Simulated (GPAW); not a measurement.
# Optical spectrum of Cu3Te, level by level

Aim: to see which settings the spectrum of Cu3Te depends on, and what each costs.

Program: GPAW 26.7.0. Level of theory: DFT, RPBE, plane-wave PAW (GPAW data sets), scalar-relativistic, RPA, optical limit. Results are calculated unless marked as measured.

### Step 1. Starting point

The structure is cubic, space group Pm-3m (No. 221). The conventional cell has a = 3.947 Å, b = 3.947 Å, c = 3.947 Å, α = 90.00°, β = 90.00°, γ = 90.00°. Nearest to Te lie 12 Cu at 2.79 Å. Nearest to Cu lie 8 Cu at 2.79 Å and 4 Te at 2.79 Å. Farther neighbours and most contacts between anions are not listed.

### Step 2. Ground state

The self-consistent density comes first; it also tells whether there is a gap, which decides the occupations and the need for a Drude term.

This step: DFT, RPBE, plane-wave PAW (GPAW data sets), scalar-relativistic, ground state (GPAW 26.7.0).

Input file gs.py:

```python
from ase import Atoms
from ase.dft.bandgap import bandgap
from gpaw import GPAW, PW, FermiDirac

atoms = Atoms(['Te', 'Cu', 'Cu', 'Cu'],
              cell=[[3.946662000000, 0.000000000000, 0.000000000000],
                    [0.000000000000, 3.946662000000, 0.000000000000],
                    [0.000000000000, 0.000000000000, 3.946662000000]],
              scaled_positions=[[0.000000000000, 0.000000000000, 0.000000000000],
                                [0.500000000000, 0.500000000000, 0.000000000000],
                                [0.500000000000, 0.000000000000, 0.500000000000],
                                [0.000000000000, 0.500000000000, 0.500000000000]],
              pbc=[True, True, True])
atoms.calc = GPAW(mode=PW(400), xc='RPBE', kpts={'size': (6, 6, 6), 'gamma': True},
                  occupations=FermiDirac(0.05), maxiter=150, txt='gs.txt')
print('energy (eV)', atoms.get_potential_energy())
print('Fermi level (eV)', atoms.calc.get_fermi_level())
print('valence electrons', atoms.calc.get_number_of_electrons())
print('gap (eV)', bandgap(atoms.calc, output=None)[0])
print('direct gap (eV)', bandgap(atoms.calc, direct=True, output=None)[0])
atoms.calc.write('gs.gpw')
```

Command:

```console
> OMP_NUM_THREADS=1 python gs.py
```

Numbers of over 12 decimals in the logs are rounded to 6 here.

The program printed:

```text
__  _  _
 | _ |_)|_||  |
 |__||  | ||/\| - 26.7.0

Versions:
  Python: 3.12.14
  ASE:    3.29.0
  Numpy:  2.5.5
  Scipy:  1.18.1
  Libxc:  7.0.0

Input parameters:
  mode=PW(ecut=400.0),
  kpts=MonkhorstPack(size=(6, 6, 6), gamma=True),
  maxiter=150,
  occupations=Occupations(name='fermi-dirac', width=0.05, fixmagmom=False),
  xc=XC(name='RPBE')

Diagonalizing LCAO Hamiltonian
Converting LCAO to pw mode
   .---------.
[...]
| band index |      eig [eV] | occ [0-2] |
|          0 |        -4.806 |     2.000 |
|        ... |               |           |
|         12 |         6.208 |     2.000 |
|         13 |         6.624 |     2.000 |
[...]
|         26 |        19.980 |     0.000 |
|         27 |        19.980 |     0.000 |

No gap
No difference between direct/indirect transitions

--- standard output ---
energy (eV) -11.450356
Fermi level (eV) 9.172177
valence electrons 39.0
gap (eV) 0.0
direct gap (eV) 0.0
[key lines of the parts left out:]
Converged in 9 steps
Free energy:     -11.453848
dipole moment: (-25.259134, -25.259134, -25.259134)  # |e|*Ang
```

Wall time 8.3 s (1 thread of Intel Xeon Platinum 8488C (Sapphire Rapids), shared host); peak memory 0.15 GiB.

Numbers from this step:

| Quantity | Value |
| --- | --- |
| energy | -11.45 eV |
| Fermi energy | 9.172 eV |
| electrons | 39 |

There are states at the Fermi level within the smearing, so the occupations stay smeared and the carriers get a Drude term.

### Step 3. Bands for the response

The response needs many more empty bands than the density does.

This step: DFT, RPBE, plane-wave PAW (GPAW data sets), scalar-relativistic, bands at fixed density (GPAW 26.7.0).

Input file nscf.py:

```python
from ase.dft.bandgap import bandgap
from gpaw import GPAW, FermiDirac

calc = GPAW('gs.gpw').fixed_density(kpts={'size': (8, 8, 8), 'gamma': True}, nbands=57, convergence={'bands': 51},
                                    occupations=FermiDirac(0.05), txt='nscf.txt')
print('gap (eV)', bandgap(calc, output=None)[0])
print('direct gap (eV)', bandgap(calc, direct=True, output=None)[0])
print('top band over the Fermi level (eV)', min(calc.get_eigenvalues(kpt=k)[50] for k in range(len(calc.get_ibz_k_points()))) - calc.get_fermi_level())
calc.write('full.gpw', mode='all')
```

Command:

```console
> OMP_NUM_THREADS=1 python nscf.py
```

The program printed:

```text
Diagonalizing LCAO Hamiltonian
Converting LCAO to pw mode
convergence criteria:
- Maximum integral of absolute [eigenst]ate change: 4e-08 eV^2 / valence electron
maximum number of iterations: 150

SCF iterations
|iter     |      energy | eigst |  dens |
|iter:   1||             | +3.09 |       |
|iter:   2||             | +1.84 |       |
|iter:   3||             | +0.69 |       |
[...]
|iter:  13||             | -6.57 |       |
|iter:  14||             | -7.02 |       |
|iter:  15||             | -7.46c|       |
SCF steps: 15
  __  _  _
 | _ |_)|_||  |
 |__||  | ||/\| - 26.7.0

Versions:
  Python: 3.12.14
  ASE:    3.29.0
  Numpy:  2.5.5
  Scipy:  1.18.1
  Libxc:  7.0.0

Input parameters:
  mode=PW(ecut=400.0),
  convergence={'bands': 51},
  gpts=array([20, 20, 20]),
  kpts=MonkhorstPack(size=(8, 8, 8), gamma=True),
  maxiter=150,
  nbands=57,
  occupations=Occupations(name='fermi-dirac', width=0.05, fixmagmom=False),
  parallel={},
  xc=XC(name='RPBE')

--- standard output ---
gap (eV) 0.0
direct gap (eV) 0.0
top band over the Fermi level (eV) 27.504924
```

Wall time 30 s (1 thread); peak memory 0.19 GiB.

### Step 4. Dielectric function, RPA

Transitions between filled and empty bands, summed over the zone, give the optical response, so mesh, band count and broadening shape it.

The induced potential is part of this response.

This step: DFT, RPBE, plane-wave PAW (GPAW data sets), scalar-relativistic, RPA, optical limit (GPAW 26.7.0).

Input file df.py:

```python
from gpaw.response.df import DielectricFunction

df = DielectricFunction('full.gpw', frequencies={'type': 'nonlinear', 'domega0': 0.03, 'omega2': 8},
                        ecut=50,
                        eta=0.2,
                        nbands=51,
                        rate=0.2,
                        txt='df.txt')
for direction in ['x']:
    df.get_dielectric_function(xc='RPA', direction=direction, filename=f'df_{direction}.csv')
```

Command:

```console
> OMP_NUM_THREADS=1 python df.py
```

The program printed:

```text
Using integrator: PointIntegrator
NonLinearFrequencyDescriptor(from 0.000 to 48.709 eV, 462 points)
Nonperiodic BCs:  [False False False]
Using integrator: PointIntegrator
NonLinearFrequencyDescriptor(from 0.000 to 48.709 eV, 462 points)
Nonperiodic BCs:  [False False False]
Using integrator: PointIntegrator

Calculating chi0 body with:
    Ground state adapter containing:
    Number of spins: 1
    Number of kpoints: 512
    Number of irreducible kpoints: 35
    Number of completely occupied states: 17
    Number of partially occupied states: 23

[...]
Integral kind: spectral function wings

Calculating drude chi0 with:
    Number of frequency points:462
    Plasma frequency decay rate: 0.2 eV

    Ground state adapter containing:
    Number of spins: 1
    Number of kpoints: 512
    Number of irreducible kpoints: 35
    Number of completely occupied states: 17
    Number of partially occupied states: 23

Symmetries of q_c:
    Direct symmetries (Uq -> q): 48
    Indirect symmetries (TUq -> q): 0
In total 48 allowed symmetries.

35 groups of equivalent kpoints. 93.1640625% reduction.

Integral kind: intraband
Plasma frequency:
[[5.35+0.j 0.  +0.j 0.  +0.j]
 [0.  +0.j 5.35+0.j 0.  +0.j]
 [0.  +0.j 0.  +0.j 5.35+0.j]]
```

Wall time 8.3 s (1 thread); peak memory 0.29 GiB.

Sum at mesh points, not converged in k. Im ε, E ∥ x against photon energy; read off at these points:

photon energy (eV), Im ε, E ∥ x and a bar:
```
      1.0       20.0 ###################
      1.5       31.4 ##############################
      2.0       25.9 #########################
      2.5       16.9 ################
      3.0       15.2 ##############
      3.5       11.3 ##########
      4.0       10.2 #########
      4.5        8.1 #######
      5.0        6.9 ######
      5.5        6.9 ######
      6.0        5.7 #####
      6.5        5.7 #####
      7.0        4.9 ####
      7.5        3.7 ###
      8.0        3.8 ###
      8.5        3.2 ##
      9.0        2.6 ##
      9.5        2.2 ##
     10.0        1.8 #
     10.5        1.4 #
     11.0        1.3 #
     11.5        1.3 #
     12.0        1.3 #
     12.5        0.9 
     13.0        0.7 
     13.5        0.6 
     14.0        0.6 
     14.5        0.7
```

The Im ε, E ∥ x has a distinct peak at 1.56 eV. 

### Step 5. Broadening, 0.3 eV

Only the lines' width or shape changes, not the transitions.

df.py, as its differences from that of step 4:

```diff
@@ -4,3 +4,3 @@
                         ecut=50,
-                        eta=0.2,
+                        eta=0.3,
                         nbands=51,
```

Command:

```console
> OMP_NUM_THREADS=1 python df.py
```

The program printed:

```text
Using integrator: PointIntegrator
NonLinearFrequencyDescriptor(from 0.000 to 48.709 eV, 462 points)
Nonperiodic BCs:  [False False False]
Using integrator: PointIntegrator
NonLinearFrequencyDescriptor(from 0.000 to 48.709 eV, 462 points)
Nonperiodic BCs:  [False False False]
Using integrator: PointIntegrator

Calculating chi0 body with:
    Ground state adapter containing:
    Number of spins: 1
    Number of kpoints: 512
    Number of irreducible kpoints: 35
    Number of completely occupied states: 17
    Number of partially occupied states: 23

[...]
Integral kind: spectral function wings

Calculating drude chi0 with:
    Number of frequency points:462
    Plasma frequency decay rate: 0.2 eV

    Ground state adapter containing:
    Number of spins: 1
    Number of kpoints: 512
    Number of irreducible kpoints: 35
    Number of completely occupied states: 17
    Number of partially occupied states: 23

Symmetries of q_c:
    Direct symmetries (Uq -> q): 48
    Indirect symmetries (TUq -> q): 0
In total 48 allowed symmetries.

35 groups of equivalent kpoints. 93.1640625% reduction.

Integral kind: intraband
Plasma frequency:
[[5.35+0.j 0.  +0.j 0.  +0.j]
 [0.  +0.j 5.35+0.j 0.  +0.j]
 [0.  +0.j 0.  +0.j 5.35+0.j]]
```

It took 8.3 s on 1 thread; peak memory 0.29 GiB.

The runs together. The Im ε by photon energy; read off at these points:

| photon energy (eV) | base run | broadening, 0.3 eV |
| --- | --- | --- |
| 1.00 | 20.0 | 20.9 |
| 1.50 | 31.4 | 26.8 |
| 1.59 | 32.0 | 27.4 |
| 2.00 | 25.9 | 23.7 |
| 2.50 | 16.9 | 16.6 |
| 3.00 | 15.2 | 14.6 |
| 3.50 | 11.3 | 11.3 |
| 4.00 | 10.2 | 9.91 |
| 4.50 | 8.15 | 8.16 |
| 5.00 | 6.92 | 6.97 |
| 5.50 | 6.91 | 6.71 |
| 6.00 | 5.69 | 5.80 |
| 6.50 | 5.65 | 5.57 |
| 7.00 | 4.94 | 4.87 |
| 7.50 | 3.69 | 3.84 |
| 8.00 | 3.78 | 3.69 |
| 8.50 | 3.16 | 3.14 |
| 9.00 | 2.59 | 2.60 |
| 9.50 | 2.18 | 2.21 |
| 10.00 | 1.82 | 1.85 |
| 10.50 | 1.40 | 1.48 |
| 11.00 | 1.27 | 1.32 |
| 11.50 | 1.30 | 1.31 |
| 12.00 | 1.27 | 1.25 |
| 12.50 | 0.943 | 0.965 |
| 13.00 | 0.677 | 0.734 |
| 13.50 | 0.620 | 0.661 |
| 14.00 | 0.631 | 0.661 |
| 14.50 | 0.676 | 0.693 |

The Im ε (base run) has a distinct peak at 1.56 eV. 

### Step 6. A changed input

In this try the input is made faulty on purpose, to show what that does.

df.py, as its differences from that of step 5:

```diff
@@ -4,3 +4,3 @@
                         ecut=50,
-                        eta=0.3,
+                        eta=2.0,
                         nbands=51,
```

Command:

```console
> OMP_NUM_THREADS=1 python df.py
```

The program printed:

```text
Using integrator: PointIntegrator
NonLinearFrequencyDescriptor(from 0.000 to 48.709 eV, 462 points)
Nonperiodic BCs:  [False False False]
Using integrator: PointIntegrator
NonLinearFrequencyDescriptor(from 0.000 to 48.709 eV, 462 points)
Nonperiodic BCs:  [False False False]
Using integrator: PointIntegrator

Calculating chi0 body with:
    Ground state adapter containing:
    Number of spins: 1
    Number of kpoints: 512
    Number of irreducible kpoints: 35
    Number of completely occupied states: 17
    Number of partially occupied states: 23

    Linear response parametrization:
    q_c: [0.0, 0.0, 0.0]
    Number of frequency points: 462
    Planewave cutoff: 50.0
    Number of bands: 51
    Number of planewaves: 57
    Broadening (eta): 2.0

Integrating chi0 body.

Symmetries of q_c:
    Direct symmetries (Uq -> q): 48
    Indirect symmetries (TUq -> q): 0
In total 48 allowed symmetries.

35 groups of equivalent kpoints. 93.1640625% reduction.

Integral kind: spectral function

Calculating chi0 optical extensions with:
    Ground state adapter containing:
    Number of spins: 1
    Number of kpoints: 512
    Number of irreducible kpoints: 35
    Number of completely occupied states: 17
    Number of partially occupied states: 23

    Linear response parametrization:
    Number of frequency points: 462
    Planewave cutoff: 50.0
    Number of bands: 51
    Number of planewaves: 57
    Broadening (eta): 2.0
Integrating chi0 head and wings.

Symmetries of q_c:
    Direct symmetries (Uq -> q): 48
    Indirect symmetries (TUq -> q): 0
In total 48 allowed symmetries.

35 groups of equivalent kpoints. 93.1640625% reduction.

Integral kind: spectral function wings

Calculating drude chi0 with:
    Number of frequency points:462
    Plasma frequency decay rate: 0.2 eV

    Ground state adapter containing:
    Number of spins: 1
    Number of kpoints: 512
    Number of irreducible kpoints: 35
    Number of completely occupied states: 17
    Number of partially occupied states: 23

Symmetries of q_c:
    Direct symmetries (Uq -> q): 48
    Indirect symmetries (TUq -> q): 0
In total 48 allowed symmetries.

35 groups of equivalent kpoints. 93.1640625% reduction.

Integral kind: intraband
Plasma frequency:
[[5.35+0.j 0.  +0.j 0.  +0.j]
 [0.  +0.j 5.35+0.j 0.  +0.j]
 [0.  +0.j 0.  +0.j 5.35+0.j]]
```

Elapsed: 8.7 s, on 1 thread; peak memory 0.29 GiB.

The run finished. A setting was moved off its sound value on purpose, so it serves as a test and not as the result.

The fault put into the input: a broadening of electronvolts.

The cure is to go back to the base run's input.

The runs together. Im ε against photon energy; read off at these points:

| photon energy (eV) | sound run | this run |
| --- | --- | --- |
| 1.0 | 20.0 | 15.2 |
| 1.5 | 31.4 | 9.58 |
| 2.0 | 25.9 | 8.79 |
| 2.5 | 16.9 | 8.53 |
| 3.0 | 15.2 | 8.17 |
| 3.5 | 11.3 | 7.67 |
| 4.0 | 10.2 | 7.10 |
| 4.5 | 8.15 | 6.53 |
| 5.0 | 6.92 | 5.98 |
| 5.5 | 6.91 | 5.48 |
| 6.0 | 5.69 | 5.02 |
| 6.5 | 5.65 | 4.58 |
| 7.0 | 4.94 | 4.16 |
| 7.5 | 3.69 | 3.76 |
| 8.0 | 3.78 | 3.39 |
| 8.5 | 3.16 | 3.04 |
| 9.0 | 2.59 | 2.72 |
| 9.5 | 2.18 | 2.43 |
| 10.0 | 1.82 | 2.16 |
| 10.5 | 1.40 | 1.93 |
| 11.0 | 1.27 | 1.73 |
| 11.5 | 1.30 | 1.56 |
| 12.0 | 1.27 | 1.41 |
| 12.5 | 0.943 | 1.27 |
| 13.0 | 0.677 | 1.16 |
| 13.5 | 0.620 | 1.06 |
| 14.0 | 0.631 | 0.977 |
| 14.5 | 0.676 | 0.913 |

### Step 7. ALDA kernel

The adiabatic LDA kernel adds short-range exchange and correlation to the response; in crystals it binds no excitons.

This step: DFT, RPBE, plane-wave PAW (GPAW data sets), scalar-relativistic, linear-response TDDFT with the ALDA kernel, optical limit (GPAW 26.7.0).

Input file df.py:

```python
from gpaw.response.df import DielectricFunction

df = DielectricFunction('full.gpw', frequencies={'type': 'nonlinear', 'domega0': 0.03, 'omega2': 8},
                        ecut=50,
                        eta=0.2,
                        nbands=51,
                        rate=0.2,
                        txt='df.txt')
for direction in ['x']:
    df.get_dielectric_function(xc='ALDA', direction=direction, filename=f'df_{direction}.csv')
```

Command:

```console
> OMP_NUM_THREADS=1 python df.py
```

The program printed:

```text
Using integrator: PointIntegrator
NonLinearFrequencyDescriptor(from 0.000 to 48.709 eV, 462 points)
Nonperiodic BCs:  [False False False]
Using integrator: PointIntegrator
NonLinearFrequencyDescriptor(from 0.000 to 48.709 eV, 462 points)
Nonperiodic BCs:  [False False False]
Using integrator: PointIntegrator

Calculating chi0 body with:
    Ground state adapter containing:
    Number of spins: 1
    Number of kpoints: 512
    Number of irreducible kpoints: 35
    Number of completely occupied states: 17
    Number of partially occupied states: 23

[...]
Integral kind: spectral function wings

Calculating drude chi0 with:
    Number of frequency points:462
    Plasma frequency decay rate: 0.2 eV

    Ground state adapter containing:
    Number of spins: 1
    Number of kpoints: 512
    Number of irreducible kpoints: 35
    Number of completely occupied states: 17
    Number of partially occupied states: 23

Symmetries of q_c:
    Direct symmetries (Uq -> q): 48
    Indirect symmetries (TUq -> q): 0
In total 48 allowed symmetries.

35 groups of equivalent kpoints. 93.1640625% reduction.

Integral kind: intraband
Plasma frequency:
[[5.35+0.j 0.  +0.j 0.  +0.j]
 [0.  +0.j 5.35+0.j 0.  +0.j]
 [0.  +0.j 0.  +0.j 5.35+0.j]]
```

It took 12 s on 1 thread; peak memory 0.62 GiB.

The runs together. Table of Im ε by photon energy; read off at these points:

| photon energy (eV) | base run | ALDA kernel |
| --- | --- | --- |
| 1.0 | 20.0 | 20.0 |
| 1.5 | 31.4 | 31.7 |
| 2.0 | 25.9 | 25.9 |
| 2.5 | 16.9 | 16.9 |
| 3.0 | 15.2 | 15.2 |
| 3.5 | 11.3 | 11.3 |
| 4.0 | 10.2 | 10.3 |
| 4.5 | 8.15 | 8.19 |
| 5.0 | 6.92 | 6.99 |
| 5.5 | 6.91 | 6.97 |
| 6.0 | 5.69 | 5.73 |
| 6.5 | 5.65 | 5.70 |
| 7.0 | 4.94 | 4.94 |
| 7.5 | 3.69 | 3.71 |
| 8.0 | 3.78 | 3.80 |
| 8.5 | 3.16 | 3.17 |
| 9.0 | 2.59 | 2.59 |
| 9.5 | 2.18 | 2.16 |
| 10.0 | 1.82 | 1.82 |
| 10.5 | 1.40 | 1.40 |
| 11.0 | 1.27 | 1.27 |
| 11.5 | 1.30 | 1.30 |
| 12.0 | 1.27 | 1.26 |
| 12.5 | 0.943 | 0.933 |
| 13.0 | 0.677 | 0.670 |
| 13.5 | 0.620 | 0.618 |
| 14.0 | 0.631 | 0.634 |
| 14.5 | 0.676 | 0.682 |

The Im ε (base run) has a distinct peak at 1.56 eV. 

### Step 8. Summary of results

The carriers' damping of 0.2 eV is typed, not computed; it shapes the response at the lowest energies. Spin-orbit coupling is left out although heavy atoms are present. In this version of GPAW the matrix elements of the optical limit are incomplete, which can lower ε − 1 by up to a tenth where first-row anions or d states rule, and shift it by more in d metals. GPAW's carrier term has the form −ωp²/(ω + i·rate)², which damps like twice the rate and fails at low energy, so the curves leave the lowest energies out. In the base run the sum runs over mesh points 0.20 Å⁻¹ apart with no interpolation, so peaks are partly noise of the mesh, and the Drude plasma energy, a sum over the Fermi surface, isn't converged.

[Machine, clock and banner lines and Python warnings are left out of the logs.]

[Logs are printed without paths, hosts, clocks, repeated set-up lines and the standing remarks that a program may print on its own settings, such as how far it seeks lower states.]

[Hosts, paths, dates, database ids (printed as entryN), source tags and the programs' standing remarks are cut or masked in the printed files.]
